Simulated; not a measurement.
# Charge state −1 of Te_O in SiO2 (P4_2/mnm)

How does the lattice of SiO2 (P4_2/mnm) respond to Te_O at charge −1, and which states lie at the filling edge? The model is a cell of 96 host atoms with 1 O taken out and 1 Te put in.

Program: an electronic-structure code. Level of theory: plane-wave PAW DFT, r2SCAN; relaxation and single points of a defect supercell at fixed charge in a uniform background. Results are calculated unless marked as measured.

## (1) Starting point

The cell holds 96 atoms: 32 Si, 63 O and 1 Te. Cell: a = 9.926 Å, b = 9.926 Å, c = 11.836 Å, α = 53.4°, β = 53.4°, γ = 73.2°. It derives from SiO2 (space group P4_2/mnm). Nearest the centre at fractional (0.528, 0.722, 0.375): Te81 at 0.00 Å, Si74 at 1.76 Å, Si85 at 1.76 Å, Si28 at 1.81 Å, O83 at 2.30 Å, O44 at 2.53 Å, O53 at 2.53 Å, O30 at 2.53 Å. The cell carries charge −1.

Screening for the image-charge correction: ε∞ = (3.41, 3.41, 3.58), ε0 = (11.60, 11.60, 9.01), computed on the host (DFPT, PBEsol, on the r2SCAN cell), and a cell off the functional's own equilibrium shifts the ionic part.

The cell's shortest repeat is 9.9 Å.

Spin is on, and the cell's moment is fixed at 1 μB.

## (2) Relaxation, r2SCAN

Each atom starts 0.05 Å or so off its site in a random direction: a symmetric start keeps its symmetry, and would miss off-centre moves and Jahn–Teller distortions. Forces are taken at one point at (¼, ¼, ¼). The cell holds 1 electron more than the neutral one, with a uniform background that keeps it neutral on the whole. The electron count is odd, so at least one spin is unpaired; this run locks the moment at 1 μB.

Contents of qm1_M1.relax/input.yaml:

```yaml
crystal:
  lattice:
    - [0.0, 4.18479536, 2.66840475]
    - [4.18479536, 0.0, 2.66840475]
    - [4.18479536, 4.18479536, 0.0]
  atoms:
    - { symbol: Si, position: [0.0, 0.0, 0.0] }
    - { symbol: Si, position: [0.5, 0.5, 0.5] }
    - { symbol: Si, position: [0.25, 0.25, 0.25] }
    - { symbol: Si, position: [0.75, 0.75, 0.75] }
    - { symbol: O, position: [0.0, 0.0, 0.30610335] }
    - { symbol: O, position: [0.5, 0.5, 0.80610335] }
    - { symbol: O, position: [0.0, 0.0, 0.69389665] }
    - { symbol: O, position: [0.5, 0.5, 0.19389665] }
    - { symbol: O, position: [0.05610335, 0.44389665, 0.75] }
    - { symbol: O, position: [0.55610335, 0.94389665, 0.25] }
    - { symbol: O, position: [0.44389665, 0.05610335, 0.75] }
    - { symbol: O, position: [0.94389665, 0.55610335, 0.25] }
  supercell: [2, 2, 2]
  defects: [{ substitution: { at: 80, symbol: Te } }]
total_charge: -1
basis:
  ecutwfc: 500
  xc_grid: 2
hamiltonian:
  xc: r2scan
  pseudopotentials: { kind: paw, paw: { folder: soft_1 } }
kpoints:
  mp_grid: { grid: [1, 1, 1], shift: [0.25, 0.25, 0.25] }
magnetization:
  spin_polarized: true
  initial_magnetization: 1
  spin_locking: { lock_magnetization: hard }
scf:
  occupations: { method: fixed }
  max_iter: 60
output:
  forces: true
  charged_corrections: { epsilon: [3.41, 3.41, 3.58], static_epsilon: [11.6, 11.6, 9.01] }
relax:
  f_tol: 0.02
  max_steps: 80
  random_displacement: { amplitude: 0.05, seed: 3459 }
checkpoint:
  write: "../qm1_M1.relax.run"
  compress: false
  write_wavefunctions: true
  write_every: 100000
```

Run with:

```console
> dft run input.yaml --threads 8 --pin off --max-ram 22609MiB --backend cpu --events-out ev --progress --plain --runs-dir out
```

Numbers of over 12 decimals in the logs are rounded to 6 here.

The program printed:

```text
[... repeated set-up lines and file paths are left out, and long positions are rounded to six places ...]
Warning: This run holds its total moment fixed (magnetization.spin_locking.lock_magnetization: hard) and mixes its density by anderson or broyden (scf.mixing.algorithm, typed or taken by auto). [...]
Engine: dft, aarch64-unknown-linux-gnu
Pseudopotentials: kind: paw
Pseudopotential: Si, paw, valence charge 4, recommended cutoff 500 eV (meta_gga), soft_1/Si.paw
Pseudopotential: O, paw, valence charge 6, recommended cutoff 500 eV (meta_gga), soft_1/O.paw
Pseudopotential: Te, paw, valence charge 16, recommended cutoff 500 eV (meta_gga), soft_1/Te.paw
Functional definition: r2SCAN
  parameter k0 = 0.174
  parameter k1 = 0.065
  parameter a1 = 4.9479
  exchange = r2scan_x(k0 = k0, k1 = k1, a1 = a1)
  correlation = r2scan_c
Crystal: 96 atoms, lattice volume = 747.688 Å³
Basis set: ecut = 500 eV, 18959 PW (Γ), exchange–correlation on 150×150×180 points (8 copies of the dense FFT grid, shifted against one another)
Bands: 358, of which v1, the nominal top of the filled ones, is band 262 counted from 1 (261 counted from 0)
Symmetry: 1 space group operations
k-points: 1
Non-local potential: Si, projectors of the file, l = 0: 2, l = 1: 2, l = 2: 1
Non-local potential: O, projectors of the file, l = 0: 2, l = 1: 2, l = 2: 1
Non-local potential: Te, projectors of the file, l = 0: 2, l = 1: 2, l = 2: 2, l = 3: 1
PAW form: soft (Blöchl's): semilocal exchange-correlation on the pseudo side does not see the compensation charge
PAW frozen core: Si, regenerated for the run's functional (the file was generated under x = pbe(κ = 0.804, μ = 0.219515), c = pbe(β = 0.066725))
PAW frozen core: O, regenerated for the run's functional (the file was generated under x = pbe(κ = 0.804, μ = 0.219515), c = pbe(β = 0.066725))
PAW frozen core: Te, regenerated for the run's functional (the file was generated under x = pbe(κ = 0.804, μ = 0.219515), c = pbe(β = 0.066725))
PAW one-centre angular grid: Si, 302 points (default); XC on 160 Gauss nodes
PAW one-centre angular grid: O, 302 points (default); XC on 160 Gauss nodes
PAW one-centre angular grid: Te, 590 points (default); XC on 160 Gauss nodes
Initial density: superposition of atomic densities (chi_scale 0.1, normalization cell, long waves kept (reshape's long-wave potential 0.73 eV rms))
Starting moments: Σ|m| = 1 μB on 96 of 96 sites
Initial wavefunctions: pseudopotential atomic-orbital guess
Functional: x = r2scan, c = r2scan; τ floored in thin density (d = 2e-4 eV/Å³)
SCF iter   1: F=—  HF=-63342.803520 eV  |F-HF|=—  |Δ(HF+E_count)|=         —  Δρ=7.09e-2 (↑7.09e-2 ↓7.05e-2)  dr2=1.52e2  dr2_τ=4.33e0  dr2_m=1.28e-1  M=1.000 μB ∫|m|=1.026 μB  β_m=1.20  ethr=3.10e-3  ⟨swp⟩=9.0  Hψ=2752  notcnv=0  defer=188
preconditioner: auto → Resta (q_TF=auto, 2.571 Å⁻¹)  ε∞=3.2  [insulator: Δε(μ)=0.644 eV  Ē_g=20.727 eV  n_scr=200 (ndim 8)  ℏωp=30.8 eV  f_vac=0.000  ε∞_Penn≈3.2]
spin=Collinear: Resta preconditioning applied to the charge; magnetization (m = ρ↑ − ρ↓) channel mixes plain (no charge-response kernel on spin).
SCF iter   2: F=—  HF=-63323.563065 eV  |F-HF|=—  |Δ(HF+E_count)|=    1.92e1  Δρ=4.09e-2 (↑4.03e-2 ↓4.09e-2)  dr2=5.49e1  dr2_τ=3.83e-1  dr2_m=7.34e-3  M=1.000 μB ∫|m|=1.229 μB  β_m=1.20  ethr=3.10e-3  ⟨swp⟩=4.5  Hψ=1289  notcnv=0  defer=184  κ⁻¹=1.0e0(r=1)
SCF iter   3: F=—  HF=-63317.907838 eV  |F-HF|=—  |Δ(HF+E_count)|=    5.66e0  Δρ=1.85e-2 (↑1.80e-2 ↓1.85e-2)  dr2=4.81e0  dr2_τ=9.17e-2  dr2_m=5.84e-2  M=1.000 μB ∫|m|=1.240 μB  β_m=1.20  ethr=3.10e-3  ⟨swp⟩=6.5  Hψ=1562  notcnv=0  defer=188  κ⁻¹=7.5e-2(r=2)
SCF iter   4: F=—  HF=-63318.773486 eV  |F-HF|=—  |Δ(HF+E_count)|=   8.66e-1  Δρ=1.18e-2 (↑1.18e-2 ↓1.18e-2)  dr2=1.58e0  dr2_τ=4.12e-2  dr2_m=8.31e-3  M=1.000 μB ∫|m|=1.132 μB  β_m=1.20  ethr=9.19e-4  ⟨swp⟩=4.0  Hψ=1141  notcnv=0  defer=189  κ⁻¹=8.9e-3(r=3)
SCF iter   5: F=—  HF=-63318.894963 eV  |F-HF|=—  |Δ(HF+E_count)|=   1.21e-1  Δρ=5.22e-3 (↑5.10e-3 ↓5.22e-3)  dr2=3.76e-1  dr2_τ=8.68e-3  dr2_m=6.92e-3  M=1.000 μB ∫|m|=1.145 μB  β_m=1.20  ethr=3.03e-4  ⟨swp⟩=4.5  Hψ=1069  notcnv=0  defer=189  κ⁻¹=2.9e-3(r=4)
SCF iter   6: F=—  HF=-63318.998685 eV  |F-HF|=—  |Δ(HF+E_count)|=   1.04e-1  Δρ=1.12e-3 (↑1.04e-3 ↓1.12e-3)  dr2=2.20e-2  dr2_τ=4.53e-4  dr2_m=1.21e-3  M=1.000 μB ∫|m|=1.079 μB  β_m=1.20  ethr=7.19e-5  ⟨swp⟩=4.0  Hψ=1032  notcnv=0  defer=189  κ⁻¹=5.1e-4(r=5)
SCF iter   7: F=—  HF=-63319.002101 eV  |F-HF|=—  |Δ(HF+E_count)|=   3.42e-3  Δρ=5.64e-4 (↑5.64e-4 ↓5.20e-4)  dr2=6.68e-3  dr2_τ=1.39e-4  dr2_m=6.60e-5  M=1.000 μB ∫|m|=1.066 μB  β_m=1.20  ethr=4.20e-6  ⟨swp⟩=4.0  Hψ=1065  notcnv=0  defer=189  κ⁻¹=7.3e-5(r=6)
SCF iter   8: F=—  HF=-63319.002734 eV  |F-HF|=—  |Δ(HF+E_count)|=   6.33e-4  Δρ=2.77e-4 (↑2.77e-4 ↓2.48e-4)  dr2=1.22e-3  dr2_τ=2.94e-5  dr2_m=4.09e-5  M=1.000 μB ∫|m|=1.068 μB  β_m=1.20  ethr=1.28e-6  ⟨swp⟩=3.5  Hψ=1247  notcnv=0  defer=189  κ⁻¹=1.1e-5(r=7)
SCF iter   9: F=—  HF=-63319.002968 eV  |F-HF|=—  |Δ(HF+E_count)|=   2.34e-4  Δρ=1.21e-4 (↑1.18e-4 ↓1.21e-4)  dr2=2.72e-4  dr2_τ=5.80e-6  dr2_m=1.40e-6  M=1.000 μB ∫|m|=1.068 μB  β_m=1.20  ethr=2.34e-7  ⟨swp⟩=3.0  Hψ=1061  notcnv=0  defer=189  κ⁻¹=2.0e-6(r=8)
SCF iter  10: F=—  HF=-63319.003006 eV  |F-HF|=—  |Δ(HF+E_count)|=   3.81e-5  Δρ=4.72e-5 (↑4.56e-5 ↓4.72e-5)  dr2=4.81e-5  dr2_τ=7.76e-7  dr2_m=8.80e-7  M=1.000 μB ∫|m|=1.068 μB  β_m=1.20  ethr=5.21e-8  ⟨swp⟩=2.0  Hψ=1056  notcnv=0  defer=189  κ⁻¹=8.0e-7(r=8)
SCF iter  11: F=—  HF=-63319.003014 eV  |F-HF|=—  |Δ(HF+E_count)|=   8.46e-6  Δρ=2.14e-5 (↑2.14e-5 ↓2.06e-5)  dr2=9.26e-6  dr2_τ=1.42e-7  dr2_m=1.31e-7  M=1.000 μB ∫|m|=1.068 μB  β_m=1.20  ethr=1.91e-9  ⟨swp⟩=4.5  Hψ=2284  notcnv=0  κ⁻¹=2.3e-6(r=8)
SCF iter  12: F=-63319.003013 eV  HF=-63319.003013 eV  |F-HF|=4.03e-9  |Δ(HF+E_count)|=   9.01e-7  Δρ=8.12e-6 (↑8.09e-6 ↓8.12e-6)  dr2=9.75e-7  dr2_τ=2.52e-8  dr2_m=1.55e-8  M=1.000 μB ∫|m|=1.068 μB  ethr=1.77e-9  ⟨swp⟩=4.0  Hψ=2157  notcnv=0
SCF 1 converged in 12 iterations: F = -63319.003013 eV  dr2 = 9.75e-7
  greatest PAW one-centre occupation: 1.003 electrons in one spin orbital (limit 2), on the Te atom at site 80 (counted from 0), in its partial waves of l = 2
relax step   1: F+E_penalty+E_count = -63319.00301332 eV  Δ(F+E_penalty+E_count) = +0.000e0 eV  max|allowed force component| = 3.156e1 eV/Å  Δτ_max = 0.0000 Å  (12 SCF iters, dr2 threshold 1.00e-5 eV, accepted)
[... the SCF cycles and remarks between the steps are left out from here to the last step ...]
[...]
SCF iter   2: F=—  HF=-63342.849091 eV  |F-HF|=—  |Δ(HF+E_count)|=   8.98e-5  Δρ=8.47e-5 (↑8.46e-5 ↓8.47e-5)  dr2=1.47e-4  dr2_τ=1.32e-6  dr2_m=5.63e-8  M=1.000 μB ∫|m|=1.119 μB  β_m=1.20  ethr=5.79e-8  ⟨swp⟩=2.0  Hψ=1255  notcnv=0  defer=189  κ⁻¹=1.0e0(r=1)
SCF iter   3: F=—  HF=-63342.849076 eV  |F-HF|=—  |Δ(HF+E_count)|=   1.51e-5  Δρ=4.45e-5 (↑4.44e-5 ↓4.45e-5)  dr2=3.52e-5  dr2_τ=4.70e-7  dr2_m=3.16e-8  M=1.000 μB ∫|m|=1.119 μB  β_m=1.20  ethr=2.81e-8  ⟨swp⟩=2.0  Hψ=1054  notcnv=0  defer=185  κ⁻¹=9.4e-2(r=2)
SCF iter   4: F=—  HF=-63342.849781 eV  |F-HF|=—  |Δ(HF+E_count)|=   7.05e-4  Δρ=1.74e-5 (↑1.72e-5 ↓1.74e-5)  dr2=4.88e-6  dr2_τ=7.71e-8  dr2_m=5.56e-9  M=1.000 μB ∫|m|=1.119 μB  β_m=1.20  ethr=6.72e-9  ⟨swp⟩=2.0  Hψ=1054  notcnv=0  defer=185  κ⁻¹=2.6e-3(r=3)
SCF iter   5: F=—  HF=-63342.849781 eV  |F-HF|=—  |Δ(HF+E_count)|=   8.10e-7  Δρ=5.98e-6 (↑5.98e-6 ↓5.90e-6)  dr2=5.27e-7  dr2_τ=1.11e-8  dr2_m=9.23e-9  M=1.000 μB ∫|m|=1.119 μB  β_m=1.20  ethr=9.32e-10  ⟨swp⟩=2.0  Hψ=1054  notcnv=0  defer=185  κ⁻¹=4.5e-4(r=4)
SCF iter   6: F=—  HF=-63342.849781 eV  |F-HF|=—  |Δ(HF+E_count)|=   9.29e-8  Δρ=2.95e-6 (↑2.94e-6 ↓2.95e-6)  dr2=1.27e-7  dr2_τ=2.58e-9  dr2_m=1.49e-9  M=1.000 μB ∫|m|=1.119 μB  β_m=1.20  ethr=1.01e-10  ⟨swp⟩=2.5  Hψ=1055  notcnv=0  defer=185  κ⁻¹=2.3e-4(r=5)
SCF iter   7: F=-63342.849781 eV  HF=-63342.849781 eV  |F-HF|=8.64e-9  |Δ(HF+E_count)|=   2.63e-8  Δρ=1.11e-6 (↑1.06e-6 ↓1.11e-6)  dr2=1.64e-8  dr2_τ=4.03e-10  dr2_m=2.95e-10  M=1.000 μB ∫|m|=1.119 μB  ethr=1.91e-11  ⟨swp⟩=4.0  Hψ=2157  notcnv=0
SCF 17 converged in 7 iterations: F = -63342.849781 eV  dr2 = 1.64e-8
relax step  17: F+E_penalty+E_count = -63342.84978145 eV  Δ(F+E_penalty+E_count) = -1.571e-4 eV  max|allowed force component| = 7.312e-3 eV/Å  Δτ_max = 0.0032 Å  (7 SCF iters, accepted)
NSCF: frozen V_eff on 1 k-points
the band table was solved once a step of the walk had ended and its energy, with any forces and stress, was formed, with the checks that follow a solve (3587 applications of the Hamiltonian). They found nothing against the state; [...]
iter 1 solved again at ethr=3.14e-12 eV; its pass at ethr=3.10e-3 eV (dr2=1.64e-8 eV) is discarded
SCF iter   1: F=—  HF=-63342.849781 eV  |F-HF|=—  |Δ(HF+E_count)|=         —  Δρ=1.11e-6 (↑1.06e-6 ↓1.11e-6)  dr2=1.64e-8  dr2_τ=4.02e-10  dr2_m=2.95e-10  M=1.000 μB ∫|m|=1.119 μB  β_m=1.20  ethr=3.14e-12  ⟨swp⟩=2.0  Hψ=2500  notcnv=0
SCF iter   2: F=-63342.849781 eV  HF=-63342.849781 eV  |F-HF|=5.12e-9  |Δ(HF+E_count)|=   6.13e-9  Δρ=7.85e-7 (↑7.74e-7 ↓7.85e-7)  dr2=8.61e-9  dr2_τ=2.17e-10  dr2_m=1.77e-11  M=1.000 μB ∫|m|=1.119 μB  ethr=3.13e-12  ⟨swp⟩=3.0  Hψ=1634  notcnv=0
SCF 18 converged in 2 iterations: F = -63342.849781 eV  dr2 = 8.61e-9
NSCF: frozen V_eff on 1 k-points
the band table was solved once a step of the walk had ended and its energy, with any forces and stress, was formed, with the checks that follow a solve (2283 applications of the Hamiltonian). They found nothing against the state; [...]
SCF converged after 2 iterations
Stability not checked: this state was not tested for a lower state beside it, because the mixer in use, unlike msr1, does not test its closes by its own steps (another_mixer; see scf.mixing.algorithm and scf.lower_state_search)
Magnetization: 1.0000 μB (262.0000 up, 261.0000 down)
Absolute magnetization: 1.1252 μB (∫|ρ↑−ρ↓|, with the PAW one-centre terms)
Spin contamination: 0.0052 ħ² per cell (⟨S²⟩ above its minimum at these occupations)
Per-site moments (μB) at R_I (Å): [(0.000264491, 0.694712), (0.00218401, 0.703480), (0.000125266, 0.716854), [... 93 left out ...]
Free energy (F): -63342.849781 eV
Harris-Foulkes:  -63342.849781 eV  (|F-HF|=5.12e-9)
Internal energy: -63342.849781 eV  (E = F + TS)
E sigma→0 (E₀):  -63342.849781 eV
Fermi energy:    16.621242 (↑ 16.621242, ↓ 13.546244) eV
--- Per-component energies (eV) ---
  E_band       = 675.813918
  E_kinetic    = 12788.447501
  E_local      = -20172.376656  (includes V_loc(G=0)·N_el)
  E_nonlocal   = 3972.454745
  E_hartree    = 7700.017523
  E_xc         = -6427.268263
  E_vxc        = -8407.330612  (∫ρ·V_xc dr)
  E_paw        = -31743.520819  (= ΣΔE_a)
  E_vpaw       = -3403.787936  (= ΣTr[D̂ρ^β])
  E_aug_tail   = 0.019094  (compensation charges beyond the density's cutoff)
  E_vtau       = 498.352354  (kinetic-family band-sum trace: ∫τ·v_τ [+ j·A + Jᵃ·Aᵃ] dr)
  E_ewald      = -29456.449630
  E_core_change = -4.173276  (= ΣΔE_core)
  E_smearing   = -0.000000  (= −TS)
  E_closure    = -0.000000  (closes the sum)
  E_deformation_potential = -19.684561  (in the stress; not in F)
  Σ components = -63342.849781   (vs F -63342.849781, Δ=0.00e0)
--- Forces (eV/Å), atoms counted from 1 ---
  atom   1  Si     0.00029524     0.00062017    -0.00431949
  atom   2  Si     0.00060536     0.00050571    -0.00163208
  [... 25 atoms left out ...]
  atom  28  Si     0.00676442    -0.00205135     0.00036587
  [... 1 atom left out ...]
  atom  30  O     -0.00236465     0.00292156    -0.00257400
  [... 22 atoms left out ...]
  atom  53  O      0.00001136     0.00235579     0.00208816
  [... 20 atoms left out ...]
  atom  74  Si     0.00421904    -0.00409838    -0.00474189
  [... 3 atoms left out ...]
  atom  78  O     -0.00111185     0.00221049     0.00169817
  atom  79  O     -0.00184951    -0.00022880     0.00011395
  atom  80  O     -0.00334344     0.00118116     0.00032322
  atom  81  Te    -0.00488523     0.00300524    -0.00065306
  [... 1 atom left out ...]
  atom  83  O     -0.00357139     0.00410372     0.00061231
  [... 1 atom left out ...]
  atom  85  Si     0.00316166    -0.00243164     0.00486001
  [... 11 atoms left out ...]
  max |Σ_I F_I| component: 7.17e-3 eV/Å
--- Charged-cell corrections in eV (Makov–Payne, q = -1.000 e, ε = [11.600, 11.600, 9.010]) ---
  F (periodic)     = -63342.849781  (uncorrected; the corrections below are reported, never added to it)
  E_corr1          = +0.214881  (monopole, q²α_M/2ε̄L, of the cell on which ε is isotropic)
  F Makov-Payne    = -63342.634901  (F + E_corr1; no measured alignment; for a localised charge, not one spread in a band: unchecked)
  no potential alignment in this run, which stands beside a crystal: run the host's input off dft write-host-input, and read the two finished runs by dft place-levels (neither reads a slab, a wire or a sheet, whose cell leaves a vacuum)
--- Band table (eV) ---
  k-point 0 ↑: bands = ["-23.3243", "-23.2947", "-23.1189", "-23.0653", [... 350 left out ...] "24.3164", "24.3751", "24.4083", "24.4386"]
  k-point 0 ↓: bands = ["-23.3099", "-23.2672", "-23.1024", "-23.0305", [... 350 left out ...] "24.3306", "24.4044", "24.4283", "24.4571"]
--- Relaxed structure (17 steps of the walk, 16 accepted, 0 SCFs on fresh bases) ---
  F+E_penalty+E_count = -63342.84978145 eV   max|allowed force component| = 7.312e-3 eV/Å
  atoms:
    - { symbol: Si, position: [0.002663, 0.003865, -0.003292] }
    - { symbol: Si, position: [0.246798, 0.261467, 0.245995] }
    [... 25 atoms left out ...]
    - { symbol: Si, position: [0.335160, 0.914796, 0.332225] }
    [... 1 atom left out ...]
    - { symbol: O, position: [0.222881, 0.750829, 0.407664] }
    [... 22 atoms left out ...]
    - { symbol: O, position: [0.499044, 0.027208, 0.131602] }
    [... 20 atoms left out ...]
    - { symbol: Si, position: [0.775409, 0.744094, 0.230366] }
    [... 3 atoms left out ...]
    - { symbol: O, position: [0.767761, 0.741377, 0.407331] }
    - { symbol: O, position: [0.502040, 0.493550, 0.344853] }
    - { symbol: O, position: [0.756241, 0.747830, 0.090602] }
    - { symbol: Te, position: [0.504114, 0.745587, 0.410130] }
    [... 1 atom left out ...]
    - { symbol: O, position: [0.734899, 0.515103, 0.369869] }
    [... 1 atom left out ...]
    - { symbol: Si, position: [0.505815, 0.474447, 0.499751] }
    [... 11 atoms left out ...]
```

Wall time 7.5 min (8 threads of Arm Neoverse V2, shared host); peak memory 4.4 GiB.

Step by step:

| step | energy less that of the first step (eV) | largest force component (eV/Å) |
| --- | --- | --- |
| 1 | 0.0000 | 31.5585 |
| 2 | -15.0732 | 11.9366 |
| 3 | -21.9536 | 5.2071 |
| 4 | -22.8761 | 2.0335 |
| 5 | -23.1861 | 0.8493 |
| 6 | -23.3848 | 0.3527 |
| 7 | -23.3980 | 0.8118 |
| 8 | -23.4967 | 0.5355 |
| 9 | -23.7103 | 0.7483 |
| 10 | -23.7929 | 0.4573 |
| 11 | -23.8185 | 0.5462 |
| 12 | -23.8273 | 0.2129 |
| 13 | -23.8382 | 0.1278 |
| 14 | -23.8447 | 0.0745 |
| 15 | -23.8413 | 0.4132 |
| 16 | -23.8466 | 0.0296 |
| 17 | -23.8468 | 0.0073 |

Relaxation step 15 was tried and not accepted.

The atoms that moved most (Å, from the sites as typed, ahead of the random displacement, the mean shift of all atoms taken out):

| atom | dx | dy | dz | length |
| --- | --- | --- | --- | --- |
| Si28 | -0.023 | -0.695 | 0.000 | 0.695 |
| Te81 | 0.494 | 0.090 | -0.001 | 0.502 |
| O55 | 0.169 | 0.005 | 0.288 | 0.334 |
| O44 | 0.171 | -0.002 | -0.287 | 0.334 |
| O11 | 0.098 | -0.223 | -0.001 | 0.243 |
| O53 | 0.050 | -0.191 | 0.141 | 0.243 |
| Si85 | -0.214 | 0.043 | -0.105 | 0.242 |
| O30 | 0.047 | -0.192 | -0.140 | 0.242 |

The largest force component ends at 0.0073 eV/Å, within the tolerance of 0.02 eV/Å. The energy fell by 23.85 eV, counted from the randomly displaced start.

Neighbours of Te81 at the end:

| atom | distance (Å) |
| --- | --- |
| Si28 | 2.203 |
| Si85 | 2.227 |
| Si74 | 2.227 |
| O55 | 2.463 |
| O44 | 2.464 |
| O78 | 2.586 |
| O89 | 2.586 |
| O48 | 2.680 |

Among the bonds that opened: O44–Si28 1.76 to 2.43 Å; O55–Si28 1.76 to 2.43 Å.

[end of part 1 of 2]

[Logs are printed without paths, hosts, clocks, repeated set-up lines and the standing remarks that a program may print on its own settings, such as how far it seeks lower states.]

[Hosts, paths, dates, database ids (printed as entryN), source tags and the programs' standing remarks are cut or masked in the printed files.]

[A defect's name tells the site on which it was built; relaxed atoms can leave that site.]

[For some hosts the program warned that the k-mesh of the response run may be too coarse for force constants and the static dielectric constant; such warnings are not shown here.]
